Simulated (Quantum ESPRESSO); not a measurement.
# FeSb: parallel and opposed starts, part 3 of 3

Aim: find out which collinear order of FeSb costs least.

Quantum ESPRESSO 7.5; PBE; plane waves with GBRV 1.5 PBE potentials, no spin-orbit coupling.

So far, largest spin moment in the atom's sphere (μB): step 2 (start 1: ferro ++) 1.72; step 3 (start 2: antiferro +−) 1.38; step 4 (start 3: antiferro q=(0,1/2,0) +−+−) 1.94; step 5 (run 4, typed as antiferro q=(0,0,1/2) +−+−) 1.69.

The database entry behind the starting cell differs from later determinations by our own check (0.1 to 0.3 % short, probably kX units), so it need not match the best structure at ambient conditions.

**6. Start 5: antiferro q=(0,1/2,0) +−−+**

This order needs a doubled cell of 8 atoms.

pw.in reads:

```
&CONTROL
  calculation = 'scf'
  prefix = 'pwscf'
  outdir = './tmp'
  pseudo_dir = './pseudo'
  disk_io = 'nowf'
/
&SYSTEM
  ibrav = 0
  celldm(1) = 8
  nat = 8
  ntyp = 3
  ecutwfc = 40
  ecutrho = 280
  nbnd = 77
  occupations = 'smearing'
  smearing = 'fd'
  degauss = 0.00367493
  nspin = 2
  starting_magnetization(1) = 0.175
  starting_magnetization(2) = -0.175
  starting_magnetization(3) = 0
/
&ELECTRONS
  conv_thr = 1.6d-08
  electron_maxstep = 150
  mixing_beta = 0.3
/
ATOMIC_SPECIES
Fe1    55.8450 fe_pbe_v1.5.uspp.F.UPF
Fe2    55.8450 fe_pbe_v1.5.uspp.F.UPF
Sb    121.7600 sb_pbe_v1.4.uspp.F.UPF
CELL_PARAMETERS alat
   0.9590360082476    0.0000000000000    0.0000000000000
  -0.9590360082476    1.6610990925895    0.0000000000000
   0.0000000000000    0.0000000000000    1.2117868774163
ATOMIC_POSITIONS crystal
Fe1     0.0000000000    0.0000000000    0.0000000000
Fe2     0.0000000000    0.5000000000    0.0000000000
Fe2     0.0000000000    0.0000000000    0.5000000000
Fe1     0.0000000000    0.5000000000    0.5000000000
Sb      0.3333333333    0.3333333334    0.2500000000
Sb      0.3333333333    0.8333333333    0.2500000000
Sb      0.6666666667    0.1666666666    0.7500000000
Sb      0.6666666667    0.6666666666    0.7500000000
K_POINTS automatic
10 5 6 0 0 0
```

The run is started by

```sh
$ OMP_NUM_THREADS=1 mpirun -n 4 pw.x -nk 4 -in pw.in > pw.out
```

The program printed:

```text
     [... lines left out ...]
Program PWSCF v.7.5 starts
     [... lines left out ...]
     number of atoms/cell      =            8
     [... lines left out ...]
     number of electrons       =       124.00
     number of Kohn-Sham states=           77
     kinetic-energy cutoff     =      40.0000  Ry
     charge density cutoff     =     280.0000  Ry
     scf convergence threshold =      1.6E-08
     [... lines left out ...]
      8 Sym. Ops., with inversion, found ( 4 have fractional translation)
     [... lines left out ...]
     number of k points=    72  Fermi-Dirac smearing, width (Ry)=  0.0037
     [... lines left out ...]
     iteration # 18     ecut=    40.00 Ry     beta= 0.30
     [... lines left out ...]
     Magnetic moment per site  (integrated on atomic sphere of radius R)
     atom   1 (R=0.250)  charge= 14.6228  magn=  1.8091
     atom   2 (R=0.250)  charge= 14.6229  magn= -1.8070
     atom   3 (R=0.250)  charge= 14.6229  magn= -1.8070
     atom   4 (R=0.250)  charge= 14.6228  magn=  1.8091
     atom   5 (R=0.260)  charge= 12.1578  magn= -0.0000
     atom   6 (R=0.260)  charge= 12.1578  magn= -0.0000
     atom   7 (R=0.260)  charge= 12.1578  magn= -0.0000
     atom   8 (R=0.260)  charge= 12.1578  magn= -0.0000
     [... lines left out ...]
     the Fermi energy is    14.3427 ev
!    total energy              =   -1741.11934324 Ry
     estimated scf accuracy    <          3.2E-09 Ry
     smearing contrib. (-TS)   =      -0.00692801 Ry
     [... lines left out ...]
     total magnetization       =     0.00 Bohr mag/cell
     absolute magnetization    =     8.05 Bohr mag/cell
     convergence has been achieved in  18 iterations
```

Wall time 4.8 min (4 MPI ranks of Intel Xeon Platinum 8488C (Sapphire Rapids), shared host); peak memory 1.4 GiB.

Read from the output:

- smearing term TS: 0.09426 eV
- magnetization: 0 μB
- absolute magnetization: 8.05 μB
- final state: antiferromagnetic
- largest moment: 1.809 μB

**7. Start 6: no spin polarisation**

pw.in reads:

```
&CONTROL
  calculation = 'scf'
  prefix = 'pwscf'
  outdir = './tmp'
  pseudo_dir = './pseudo'
  disk_io = 'nowf'
/
&SYSTEM
  ibrav = 0
  celldm(1) = 8
  nat = 4
  ntyp = 2
  ecutwfc = 40
  ecutrho = 280
  nbnd = 41
  occupations = 'smearing'
  smearing = 'fd'
  degauss = 0.00367493
/
&ELECTRONS
  conv_thr = 8d-09
  electron_maxstep = 150
  mixing_beta = 0.3
/
ATOMIC_SPECIES
Fe     55.8450 fe_pbe_v1.5.uspp.F.UPF
Sb    121.7600 sb_pbe_v1.4.uspp.F.UPF
CELL_PARAMETERS alat
   0.9590360082476    0.0000000000000    0.0000000000000
  -0.4795180041238    0.8305495462947    0.0000000000000
   0.0000000000000    0.0000000000000    1.2117868774163
ATOMIC_POSITIONS crystal
Fe      0.0000000000    0.0000000000    0.0000000000
Fe      0.0000000000    0.0000000000    0.5000000000
Sb      0.3333333333    0.6666666667    0.2500000000
Sb      0.6666666667    0.3333333333    0.7500000000
K_POINTS automatic
10 10 6 0 0 0
```

The program printed:

```text
     [... lines left out ...]
Program PWSCF v.7.5 starts
     [... lines left out ...]
     number of atoms/cell      =            4
     [... lines left out ...]
     number of electrons       =        62.00
     number of Kohn-Sham states=           41
     kinetic-energy cutoff     =      40.0000  Ry
     charge density cutoff     =     280.0000  Ry
     scf convergence threshold =      8.0E-09
     [... lines left out ...]
     24 Sym. Ops., with inversion, found (12 have fractional translation)
     [... lines left out ...]
     number of k points=    56  Fermi-Dirac smearing, width (Ry)=  0.0037
     [... lines left out ...]
     iteration # 12     ecut=    40.00 Ry     beta= 0.30
     [... lines left out ...]
     the Fermi energy is    14.1789 ev
!    total energy              =    -870.55197128 Ry
     estimated scf accuracy    <          3.7E-09 Ry
     smearing contrib. (-TS)   =      -0.00452566 Ry
     [... lines left out ...]
     convergence has been achieved in  12 iterations
```

The job ended after 18 s (4 MPI ranks; peak memory 0.47 GiB; 71 s of CPU time).

Read from the output:

* smearing term TS: 0.06157 eV
* final state: non-magnetic (no spin polarisation)

**8. Energies of the orders**

An order is kept where moments of 0.15 μB or more survive with the typed signs; meshes match where a doubled cell samples the same k points as the first cell.

Orders:

```tsv
start	final state	typed order kept	energy over the lowest (meV a seeded atom)	largest site moment (μB)	net moment (μB a cell of the first run)	mesh matched	CPU time (s)
ferro ++	ferromagnetic	yes	58.35	1.719	3.171	yes	191
antiferro +-	antiferromagnetic	yes	228	1.378	0.001511	yes	289
antiferro q=(0,1/2,0) +-+-	antiferromagnetic	yes	0	1.944	0	yes	923.8
antiferro q=(0,0,1/2) +-+-	antiferromagnetic	yes	114.7	1.691	0	yes	534.6
antiferro q=(0,1/2,0) +--+	antiferromagnetic	yes	193.8	1.809	0.002046	yes	1154
no spin polarisation	non-magnetic	-	246.1	0	0	yes	70.69
```

**9. Outcome**

| Property | Result |
| --- | --- |
| lowest state found | antiferromagnetic (from antiferro q=(0,1/2,0) +-+-) |
| largest site moment | 1.94 μB |
| next state with moments | ferromagnetic, 58.3 meV a seeded atom higher |
| state without moments | 246 meV a seeded atom higher |

What this shows: This is the lowest of 6 collinear or spinless starts, no proof of the ground state.

[Logs and program files are shortened in this print: banners, set-up blocks, solver, clock and traceback lines can be left out without a mark of their own.]

[Logs are printed without paths, hosts, clocks, repeated set-up lines and the standing remarks that a program may print on its own settings, such as how far it seeks lower states.]

[Hosts, paths, dates, database ids (printed as entryN), source tags and the programs' standing remarks are cut or masked in the printed files.]

[Where a cell is said to come from a database of computed structures, the database is the Materials Project.]
